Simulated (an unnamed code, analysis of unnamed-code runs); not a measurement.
# A hop of O in YPO4 (I4_1/amd), charge +2, part 3 of 4

How high is the barrier when O changes place in YPO4 (I4_1/amd)? The case: V_O hop (2.6 Å), charge +2, in a cell of 48 host atoms with 1 O taken out.

unnamed code; plane-wave PAW DFT, PBEsol; nudged elastic band between two relaxed defect structures at fixed charge in a uniform background.

So far. Step 2 (Relaxation of the start point, charge +2): Among the atoms that came to bonding distance: O44–P12 1.72 Å (from 3.33). Step 3 (Relaxation of the end point, charge +2): Among the atoms that came to bonding distance: O30–P12 1.73 Å (from 3.22).

## Step 4: Nudged elastic band, charge +2

3 movable images are laid between the ends on a pair-potential path, which keeps atoms from colliding in the first guess. Each image feels the true force across the path and a spring force along it. The highest image is set to climb to the top of the path.

This step: plane-wave PAW DFT, PBEsol; nudged elastic band between two relaxed defect structures at fixed charge in a uniform background.

qp2_c48k1s.neb/input.yaml

```yaml
crystal:
  lattice:
    - [0.0, 6.89167275, 6.00136915]
    - [6.89167275, 0.0, 6.00136915]
    - [6.89167275, 6.89167275, 0.0]
  atoms:
    - { symbol: "Y", position: [-0.00235893, -0.0124017, 0.00280421] }
    - { symbol: "Y", position: [0.25005273, 0.25515176, 0.2528831] }
    - { symbol: "Y", position: [0.49002687, 0.51322117, 0.51034964] }
    - { symbol: "Y", position: [0.74726545, 0.75797304, 0.74994942] }
    - { symbol: "Y", position: [0.1241843, 0.64715026, 0.87548018] }
    - { symbol: "Y", position: [0.37098872, 0.87469205, 0.13052434] }
    - { symbol: "Y", position: [0.63171197, 0.1136841, 0.36806792] }
    - { symbol: "Y", position: [0.86947658, 0.37618067, 0.6291443] }
    - { symbol: P, position: [0.12074989, 0.62547323, 0.38291217] }
    - { symbol: P, position: [0.37678662, 0.87847742, 0.62330943] }
    - { symbol: P, position: [0.61734803, 0.12887211, 0.87959213] }
    - { symbol: P, position: [0.98373328, 0.36370386, 0.01633878] }
    - { symbol: P, position: [-0.0039964, 0.01008826, 0.49662731] }
    - { symbol: P, position: [0.24686051, 0.22353897, 0.75324208] }
    - { symbol: P, position: [0.50313625, 0.50289063, 0.00382638] }
    - { symbol: P, position: [0.74838939, 0.74269325, 0.25170139] }
    - { symbol: O, position: [0.088471, 0.23146388, 0.73409356] }
    - { symbol: O, position: [0.33365096, 0.51008668, 0.99756665] }
    - { symbol: O, position: [0.58272572, 0.74464565, 0.24457189] }
    - { symbol: O, position: [0.8257346, 0.02240606, 0.48678699] }
    - { symbol: O, position: [0.20933451, 0.88484448, 0.79136453] }
    - { symbol: O, position: [0.4503348, 0.13259766, 0.04974295] }
    - { symbol: O, position: [0.9508919, 0.63217411, 0.55021561] }
    - { symbol: O, position: [0.13132, 0.45715296, 0.37422068] }
    - { symbol: O, position: [0.37898183, 0.70801951, 0.62110629] }
    - { symbol: O, position: [0.62614614, 0.96238604, 0.86899554] }
    - { symbol: O, position: [0.90137484, 0.20804834, 0.0988986] }
    - { symbol: O, position: [0.0026678, 0.84170183, 0.66612795] }
    - { symbol: O, position: [0.2661651, 0.05417651, 0.91172253] }
    - { symbol: O, position: [0.513463, 0.33524388, 0.17405065] }
    - { symbol: O, position: [0.75600417, 0.57194669, 0.41727001] }
    - { symbol: O, position: [0.16456043, 1.00058758, 0.33000786] }
    - { symbol: O, position: [0.41466971, 0.26211577, 0.58529959] }
    - { symbol: O, position: [0.66960866, 0.495481, 0.83514004] }
    - { symbol: O, position: [0.91669531, 0.73988186, 0.08308709] }
    - { symbol: O, position: [0.05433662, 0.36990595, 0.1225282] }
    - { symbol: O, position: [0.28601686, 0.61958887, 0.39633968] }
    - { symbol: O, position: [0.54521448, 0.87100025, 0.62853975] }
    - { symbol: O, position: [0.78702225, 0.12073939, 0.8853131] }
    - { symbol: O, position: [0.11456042, 0.79264616, 0.21332857] }
    - { symbol: O, position: [0.37069893, 0.04479257, 0.45527599] }
    - { symbol: O, position: [0.60332241, 0.30174047, 0.71456216] }
    - { symbol: O, position: [0.87726059, 0.54648647, 0.94569175] }
    - { symbol: O, position: [0.17375346, 0.3774773, 0.82630666] }
    - { symbol: O, position: [0.49638198, 0.67028743, 0.01151402] }
    - { symbol: O, position: [0.73911857, 0.91093303, 0.26077813] }
[... 1 line left out ...]
total_charge: 2
basis:
  ecutwfc: 420
  xc_grid: 2
hamiltonian:
  xc: pbesol
kpoints:
  mp_grid: { grid: [1, 1, 1], shift: [0.25, 0.25, 0.25] }
scf:
  occupations: { method: fixed }
  max_iter: 120
output:
  forces: true
neb:
  images: 3
  f_tol: 0.04
  climbing: true
  initial_path: idpp
  max_iterations: 45
  order_check: false
  final_atoms:
    - { symbol: "Y", position: [-0.00102716, -0.01106761, 0.0078161] }
    - { symbol: "Y", position: [0.25694641, 0.23343788, 0.26571766] }
    - { symbol: "Y", position: [0.49598381, 0.49181344, 0.51073686] }
    - { symbol: "Y", position: [0.74902026, 0.75909036, 0.73999475] }
    - { symbol: "Y", position: [0.11391201, 0.6336605, 0.86622767] }
    - { symbol: "Y", position: [0.37493085, 0.87259448, 0.12850012] }
    - { symbol: "Y", position: [0.62139344, 0.10015961, 0.39985494] }
    - { symbol: "Y", position: [0.87636763, 0.37115297, 0.62692704] }
    - { symbol: P, position: [0.12904517, 0.61796801, 0.37804919] }
    - { symbol: P, position: [0.36917676, 0.86830357, 0.63133137] }
    - { symbol: P, position: [0.62576904, 0.12114466, 0.88141831] }
    - { symbol: P, position: [0.76225581, 0.38337276, 0.11622784] }
    - { symbol: P, position: [-0.00218077, 0.00468635, 0.49490632] }
    - { symbol: P, position: [0.24250564, 0.24451679, 0.76240282] }
    - { symbol: P, position: [0.49918485, 0.52351909, -0.02408839] }
    - { symbol: P, position: [0.74962438, 0.73743454, 0.25535489] }
[... 23 lines left out ...]
    - { symbol: O, position: [0.11997397, 0.78435969, 0.20981471] }
    - { symbol: O, position: [0.3667444, 0.03851849, 0.46087628] }
    - { symbol: O, position: [0.6147325, 0.2892901, 0.71500641] }
    - { symbol: O, position: [0.84488286, 0.5388186, 0.9605454] }
    - { symbol: O, position: [0.23255445, 0.41244626, 0.77455799] }
    - { symbol: O, position: [0.48023896, 0.69303749, -0.01606757] }
    - { symbol: O, position: [0.74319313, 0.90607541, 0.26255328] }
    - { symbol: O, position: [0.99050623, 0.17570126, 0.49668277] }
```

Started as:

```console
> dft run input.yaml --threads 8 --pin off --max-ram 14131MiB --backend cpu --events-out ev --progress --plain --runs-dir out
```

Numbers of over 12 decimals in the logs are rounded to 6 here.

What it wrote:

```text
[...]
Warning: neb: disabling space-group detection — the band's intermediate images generally break the endpoint symmetry, so the full k-mesh is solved, and no spatial operation symmetrises the density, except that a semilocal band can use its path's symmetry [...]
[...]
parallel-image band execution: 3 concurrent image workers
NEB image 0
Crystal: 47 atoms, lattice volume = 570.072 Å³
Basis set: ecut = 420 eV, 11153 PW (Γ), exchange–correlation on 128×128×144 points (8 copies of the dense FFT grid, shifted against one another)
Bands: 203, of which v1, the nominal top of the filled ones, is band 156 counted from 1 (155 counted from 0)
Symmetry: 1 space group operations
k-points: 1
[...]
SCF iter   1: F=—  HF=-53749.789650 eV  |F-HF|=—  |Δ(HF+E_count)|=         —  Δρ=5.73e-3  dr2=2.93e-1  ethr=1.77e-3  ⟨swp⟩=7.0  Hψ=794  notcnv=0  defer=45
[...]
SCF iter  10: F=-53749.711344 eV  HF=-53749.711344 eV  |F-HF|=9.24e-9  |Δ(HF+E_count)|=   2.13e-7  Δρ=2.11e-6  dr2=2.60e-8  ethr=3.21e-11  ⟨swp⟩=5.0  Hψ=627  notcnv=0
SCF 1 converged in 10 iterations: F = -53749.711344 eV  dr2 = 2.60e-8
[...]
NSCF: frozen V_eff on 1 k-points
NEB image 4
SCF iter   1: F=—  HF=-53749.797594 eV  |F-HF|=—  |Δ(HF+E_count)|=         —  Δρ=5.73e-3  dr2=2.94e-1  ethr=1.77e-3  ⟨swp⟩=6.0  Hψ=793  notcnv=0  defer=45
[...]
SCF iter  10: F=-53749.718464 eV  HF=-53749.718464 eV  |F-HF|=9.45e-9  |Δ(HF+E_count)|=   2.09e-7  Δρ=2.16e-6  dr2=2.69e-8  ethr=3.21e-11  ⟨swp⟩=5.0  Hψ=642  notcnv=0
SCF 2 converged in 10 iterations: F = -53749.718464 eV  dr2 = 2.69e-8
[...]
NEB end point (image 0): max|allowed force component| = 9.083e-3 eV/Å (the criterion of neb.relax_end_points is 1.000e-2)
NEB end point (image 4): max|allowed force component| = 6.963e-3 eV/Å (the criterion of neb.relax_end_points is 1.000e-2)
NEB image 1
SCF iter   1: F=—  HF=-53748.097503 eV  |F-HF|=—  |Δ(HF+E_count)|=         —  Δρ=5.92e-3  dr2=3.47e-1  ethr=1.77e-3  ⟨swp⟩=7.0  Hψ=787  notcnv=0  defer=45
[...]
SCF iter  10: F=-53747.997974 eV  HF=-53747.997974 eV  |F-HF|=1.40e-8  |Δ(HF+E_count)|=   4.66e-7  Δρ=3.38e-6  dr2=6.11e-8  ethr=3.21e-11  ⟨swp⟩=5.0  Hψ=709  notcnv=0
SCF 3 converged in 10 iterations: F = -53747.997974 eV  dr2 = 6.11e-8
NEB image 2
SCF iter   1: F=—  HF=-53746.657241 eV  |F-HF|=—  |Δ(HF+E_count)|=         —  Δρ=6.25e-3  dr2=4.35e-1  ethr=1.77e-3  ⟨swp⟩=6.0  Hψ=725  notcnv=0  defer=45
[...]
SCF iter  10: F=-53746.518206 eV  HF=-53746.518206 eV  |F-HF|=3.19e-9  |Δ(HF+E_count)|=   2.32e-7  Δρ=2.28e-6  dr2=3.39e-8  ethr=3.21e-11  ⟨swp⟩=5.0  Hψ=614  notcnv=0
SCF 4 converged in 10 iterations: F = -53746.518206 eV  dr2 = 3.39e-8
NEB image 3
SCF iter   1: F=—  HF=-53748.074360 eV  |F-HF|=—  |Δ(HF+E_count)|=         —  Δρ=6.02e-3  dr2=3.71e-1  ethr=1.77e-3  ⟨swp⟩=7.0  Hψ=791  notcnv=0  defer=45
[...]
SCF iter  10: F=-53747.965501 eV  HF=-53747.965501 eV  |F-HF|=3.23e-8  |Δ(HF+E_count)|=   5.18e-7  Δρ=4.06e-6  dr2=8.39e-8  ethr=3.21e-11  ⟨swp⟩=5.0  Hψ=712  notcnv=0
SCF 5 converged in 10 iterations: F = -53747.965501 eV  dr2 = 8.39e-8
NEB iter   1: max|band force component| = 5.354e0 eV/Å  barrier→ = 3.1931 eV  barrier← = 3.2003 eV  Δτ_max = 0.1628 Å  (50 SCF iters)
NEB image 1
[...]
iter 1 solved again at ethr=1.15e-4 eV; its pass at ethr=3.10e-3 eV (dr2=3.60e-1 eV) is discarded
[...]
SCF iter   9: F=-53748.472989 eV  HF=-53748.472989 eV  |F-HF|=3.14e-8  |Δ(HF+E_count)|=   9.02e-8  Δρ=2.33e-6  dr2=2.95e-8  ethr=3.21e-11  ⟨swp⟩=3.0  Hψ=728  notcnv=0
SCF 6 converged in 9 iterations: F = -53748.472989 eV  dr2 = 2.95e-8
NEB image 2
[...]
SCF iter   9: F=-53747.381111 eV  HF=-53747.381111 eV  |F-HF|=3.52e-8  |Δ(HF+E_count)|=   3.05e-8  Δρ=2.76e-6  dr2=4.13e-8  ethr=3.21e-11  ⟨swp⟩=4.0  Hψ=791  notcnv=0
SCF 7 converged in 9 iterations: F = -53747.381111 eV  dr2 = 4.13e-8
NEB image 3
[...]
SCF iter   9: F=-53748.496266 eV  HF=-53748.496266 eV  |F-HF|=3.27e-8  |Δ(HF+E_count)|=   8.60e-8  Δρ=2.05e-6  dr2=2.48e-8  ethr=3.21e-11  ⟨swp⟩=3.0  Hψ=708  notcnv=0
SCF 8 converged in 9 iterations: F = -53748.496266 eV  dr2 = 2.48e-8
NEB iter   2: max|band force component| = 2.430e0 eV/Å  barrier→ = 2.3302 eV  barrier← = 2.3374 eV  Δτ_max = 0.1413 Å  (27 SCF iters)
NEB image 1
[...]
SCF iter   9: F=-53748.670947 eV  HF=-53748.670947 eV  |F-HF|=3.40e-8  |Δ(HF+E_count)|=   1.05e-7  Δρ=2.06e-6  dr2=2.74e-8  ethr=3.21e-11  ⟨swp⟩=5.0  Hψ=660  notcnv=0
SCF 9 converged in 9 iterations: F = -53748.670947 eV  dr2 = 2.74e-8
NEB image 2
[...]
SCF iter   9: F=-53747.793786 eV  HF=-53747.793786 eV  |F-HF|=2.94e-8  |Δ(HF+E_count)|=   4.97e-7  Δρ=3.87e-6  dr2=8.33e-8  ethr=3.21e-11  ⟨swp⟩=5.0  Hψ=686  notcnv=0
SCF 10 converged in 9 iterations: F = -53747.793786 eV  dr2 = 8.33e-8
NEB image 3
[...]
SCF iter   9: F=-53748.679232 eV  HF=-53748.679232 eV  |F-HF|=1.97e-8  |Δ(HF+E_count)|=   1.13e-7  Δρ=1.90e-6  dr2=2.09e-8  ethr=3.21e-11  ⟨swp⟩=5.0  Hψ=613  notcnv=0
SCF 11 converged in 9 iterations: F = -53748.679232 eV  dr2 = 2.09e-8
NEB iter   3: max|band force component| = 2.048e0 eV/Å  barrier→ = 1.9176 eV  barrier← = 1.9247 eV  Δτ_max = 0.0968 Å  (27 SCF iters)
[... from here on, the SCF cycles and remarks between the steps are left out ...]
NEB iter   4: max|band force component| = 1.617e0 eV/Å  barrier→ = 1.6838 eV  barrier← = 1.6909 eV  Δτ_max = 0.1923 Å  (27 SCF iters)
NEB iter   5: max|band force component| = 1.664e0 eV/Å  barrier→ = 1.6968 eV  barrier← = 1.7040 eV  Δτ_max = 0.1003 Å  (27 SCF iters)
NEB iter   6: max|band force component| = 5.485e-1 eV/Å  barrier→ = 1.4962 eV  barrier← = 1.5033 eV  Δτ_max = 0.2000 Å  (25 SCF iters)
NEB iter   7: max|band force component| = 1.940e0 eV/Å  barrier→ = 2.2288 eV  barrier← = 2.2359 eV  Δτ_max = 0.1015 Å  (26 SCF iters)
NEB iter   8: max|band force component| = 9.087e-1 eV/Å  barrier→ = 1.5885 eV  barrier← = 1.5957 eV  Δτ_max = 0.1118 Å  (26 SCF iters)
NEB iter   9: max|band force component| = 4.545e-1 eV/Å  barrier→ = 1.4827 eV  barrier← = 1.4898 eV  CI = image 2  Δτ_max = 0.0464 Å  (25 SCF iters)
NEB iter  10: max|band force component| = 1.694e-1 eV/Å  barrier→ = 1.4660 eV  barrier← = 1.4732 eV  CI = image 2  Δτ_max = 0.0348 Å  (22 SCF iters)
NEB iter  11: max|band force component| = 2.089e-1 eV/Å  barrier→ = 1.4640 eV  barrier← = 1.4712 eV  CI = image 2  Δτ_max = 0.0175 Å  (19 SCF iters)
NEB iter  12: max|band force component| = 1.194e-1 eV/Å  barrier→ = 1.4637 eV  barrier← = 1.4708 eV  CI = image 2  Δτ_max = 0.0173 Å  (21 SCF iters)
NEB iter  13: max|band force component| = 8.964e-2 eV/Å  barrier→ = 1.4633 eV  barrier← = 1.4704 eV  CI = image 2  Δτ_max = 0.0087 Å  (20 SCF iters)
NEB image 1
[...]
SCF iter   6: F=-53748.949633 eV  HF=-53748.949633 eV  |F-HF|=3.92e-8  |Δ(HF+E_count)|=   5.88e-8  Δρ=4.23e-6  dr2=9.70e-8  ethr=3.21e-11  ⟨swp⟩=3.0  Hψ=761  notcnv=0
SCF 42 converged in 6 iterations: F = -53748.949633 eV  dr2 = 9.70e-8
NEB image 2
[...]
SCF iter   6: F=-53748.248852 eV  HF=-53748.248852 eV  |F-HF|=1.83e-8  |Δ(HF+E_count)|=   1.68e-8  Δρ=3.52e-6  dr2=6.34e-8  ethr=3.21e-11  ⟨swp⟩=5.0  Hψ=682  notcnv=0
SCF 43 converged in 6 iterations: F = -53748.248852 eV  dr2 = 6.34e-8
NEB image 3
[...]
SCF iter   5: F=-53748.960776 eV  HF=-53748.960776 eV  |F-HF|=3.06e-8  |Δ(HF+E_count)|=   4.04e-8  Δρ=3.87e-6  dr2=6.49e-8  ethr=3.21e-11  ⟨swp⟩=5.0  Hψ=699  notcnv=0
SCF 44 converged in 5 iterations: F = -53748.960776 eV  dr2 = 6.49e-8
NEB image 1
[...]
NEB image 3
[...]
NEB image 2
[...]
the band table was solved once a step of the walk had ended and its energy, with any forces and stress, was formed, with the checks that follow a solve (1003 applications of the Hamiltonian). They found nothing against the state; [...]
NEB iter  14: max|band force component| = 1.154e-2 eV/Å  barrier→ = 1.4625 eV  barrier← = 1.4696 eV  CI = image 2  Δτ_max = 0.0000 Å  (17 SCF iters)
SCF converged after 6 iterations
Free energy (F): -53748.248852 eV
[...]
Internal energy: -53748.248852 eV  (E = F + TS)
E sigma→0 (E₀):  -53748.248852 eV
Fermi energy:    6.615421 eV
[...]
--- Forces (eV/Å), atoms counted from 1 ---
  atom   1  Y      0.00031808    -0.00134878     0.00239432
  atom   2  Y     -0.00106806    -0.00322377    -0.00213838
  [... 4 atoms left out ...]
  atom   7  Y     -0.00429075    -0.00053207    -0.00319693
  [... 4 atoms left out ...]
  atom  12  P      0.00580950     0.00026953     0.00922216
  atom  13  P      0.00301168    -0.00046642    -0.00137959
  [... 6 atoms left out ...]
  atom  20  O     -0.00179974    -0.00139297    -0.00192300
  [... 6 atoms left out ...]
  atom  27  O     -0.00526448     0.00293969    -0.00902218
  [... 3 atoms left out ...]
  atom  31  O      0.00006510    -0.00313675    -0.00543493
  [... 3 atoms left out ...]
  atom  35  O     -0.00417048    -0.00084035     0.00450752
  atom  36  O     -0.00161883     0.00328176    -0.00082935
  [... 6 atoms left out ...]
  atom  43  O     -0.00340509    -0.00541511    -0.00044940
  [... 3 atoms left out ...]
  atom  47  O     -0.00303202     0.00067167     0.00195566
  max |Σ_I F_I| component: 8.16e-5 eV/Å
--- Band table (eV) ---
[...]
this run last wrote the band of iteration 14 to <dir>
--- NEB band (5 images, 14 band iterations, 359 SCF iterations) ---
  forward barrier  = 1.462491 eV
  backward barrier = 1.469611 eV
  climbing image's point = of an order that was not read
  energies are F+E_penalty+E_count in eV, relative to image 0
  image     s (Å)  Δ vs image 0  max|band force component| (eV/Å)
      0    0.0000      0.000000                                 —
      1    1.0551      0.761711                          1.154e-2
  *   2    2.1104      1.462491                          1.102e-2
      3    3.1775      0.750568                          7.860e-3
      4    4.2445     -0.007120                                 —
  climbing-image geometry (image 2):
  cell:  # Å, volume = 570.0719 Å³
    - [0.0, 6.89167275, 6.00136915]
    - [6.89167275, 0.0, 6.00136915]
    - [6.89167275, 6.89167275, 0.0]
  atoms:
    - { symbol: Y, position: [0.005243, -0.015347, -0.000692] }
    - { symbol: Y, position: [0.251687, 0.249572, 0.260496] }
    - { symbol: Y, position: [0.494420, 0.497240, 0.515427] }
    - { symbol: Y, position: [0.740795, 0.762400, 0.742540] }
    - { symbol: Y, position: [0.126285, 0.639526, 0.859191] }
    - { symbol: Y, position: [0.372658, 0.873831, 0.131457] }
    - { symbol: Y, position: [0.619313, 0.107637, 0.378777] }
    - { symbol: Y, position: [0.872870, 0.373703, 0.632781] }
    - { symbol: P, position: [0.121809, 0.624952, 0.381927] }
    - { symbol: P, position: [0.372977, 0.873384, 0.622948] }
    - { symbol: P, position: [0.624232, 0.122072, 0.882142] }
    - { symbol: P, position: [0.873653, 0.373356, 0.087882] }
    - { symbol: P, position: [-0.007681, 0.011893, 0.494509] }
    - { symbol: P, position: [0.252891, 0.243008, 0.753945] }
    - { symbol: P, position: [0.492898, 0.504189, 0.003428] }
    - { symbol: P, position: [0.753564, 0.735424, 0.251919] }
    - { symbol: O, position: [0.084791, 0.252836, 0.745647] }
    - { symbol: O, position: [0.322733, 0.503566, 1.002158] }
    - { symbol: O, position: [0.589902, 0.733282, 0.243128] }
    - { symbol: O, position: [0.820732, 0.021462, 0.489269] }
    - { symbol: O, position: [0.205599, 0.881619, 0.789235] }
    - { symbol: O, position: [0.457618, 0.128841, 0.052836] }
    - { symbol: O, position: [0.950697, 0.634571, 0.547669] }
    - { symbol: O, position: [0.130694, 0.455423, 0.375091] }
    - { symbol: O, position: [0.378032, 0.706500, 0.616115] }
    - { symbol: O, position: [0.629985, 0.954651, 0.873957] }
    - { symbol: O, position: [0.857595, 0.208642, 0.105055] }
    - { symbol: O, position: [0.003776, 0.839089, 0.659141] }
    - { symbol: O, position: [0.257875, 0.073400, 0.921552] }
    - { symbol: O, position: [0.504952, 0.341274, 0.176832] }
    - { symbol: O, position: [0.754864, 0.573940, 0.425613] }
    - { symbol: O, position: [0.155625, 1.013752, 0.319765] }
    - { symbol: O, position: [0.422784, 0.243194, 0.581844] }
    - { symbol: O, position: [0.660651, 0.494133, 0.836811] }
    - { symbol: O, position: [0.924934, 0.726179, 0.084441] }
    - { symbol: O, position: [-0.125305, 0.374698, 0.237949] }
    - { symbol: O, position: [0.288651, 0.618494, 0.392288] }
    - { symbol: O, position: [0.540955, 0.864957, 0.629273] }
    - { symbol: O, position: [0.795364, 0.113007, 0.885982] }
    - { symbol: O, position: [0.115999, 0.791917, 0.211859] }
    - { symbol: O, position: [0.367572, 0.040081, 0.454340] }
    - { symbol: O, position: [0.615194, 0.291232, 0.714413] }
    - { symbol: O, position: [0.889236, 0.537020, 0.923401] }
    - { symbol: O, position: [0.240998, 0.406104, 0.776012] }
    - { symbol: O, position: [0.488308, 0.674035, 0.005748] }
    - { symbol: O, position: [0.742055, 0.908379, 0.255128] }
    - { symbol: O, position: [0.991482, 0.173244, 0.507954] }
```

It took 2.6 min on 8 threads of Arm Neoverse V2, shared host; peak memory 2.3 GiB.

Images along the path:

```csv
image,path (Å),energy (eV),"O36: x, y, z (Å)"
0,0.000,0.0000,"3.394, 1.219, 2.546"
1,1.055,0.7617,"3.677, 1.115, 2.196"
2,2.110,1.4625,"4.222, 0.776, 1.497"
3,3.177,0.7506,"4.560, 0.230, 0.780"
4,4.244,-0.0071,"4.664, -0.066, 0.415"
```

Numbers from this step:

```yaml
free_energy: -53748.2489 eV
barrier_forward: 1.462 eV
barrier_backward: 1.470 eV
end_less_start: -0.007120 eV
hop_length: 2.794 Å
```

Track of the atom that was set to move:

| image | x (Å) | y (Å) | z (Å) | nearest neighbour | distance (Å) |
| --- | --- | --- | --- | --- | --- |
| 0 | 3.394 | 1.219 | 2.546 | P | 1.516 |
| 1 | 3.677 | 1.115 | 2.196 | P | 1.483 |
| 2 | 4.222 | 0.776 | 1.497 | P | 1.474 |
| 3 | 4.56 | 0.23 | 0.78 | P | 1.482 |
| 4 | 4.664 | -0.066 | 0.415 | P | 1.515 |

The band met its tolerance of 0.04 eV/Å after 14 iterations, with image 2 on top (the start counts as 0). O36, which moves farthest between the ends, has 1 P at 1.52 Å nearest at the start and 1 P at 1.47 Å at the top.

[end of part 3 of 4]

[Logs are printed without paths, hosts, clocks, repeated set-up lines and the standing remarks that a program may print on its own settings, such as how far it seeks lower states.]

[Hosts, paths, dates, database ids (printed as entryN), source tags and the programs' standing remarks are cut or masked in the printed files.]
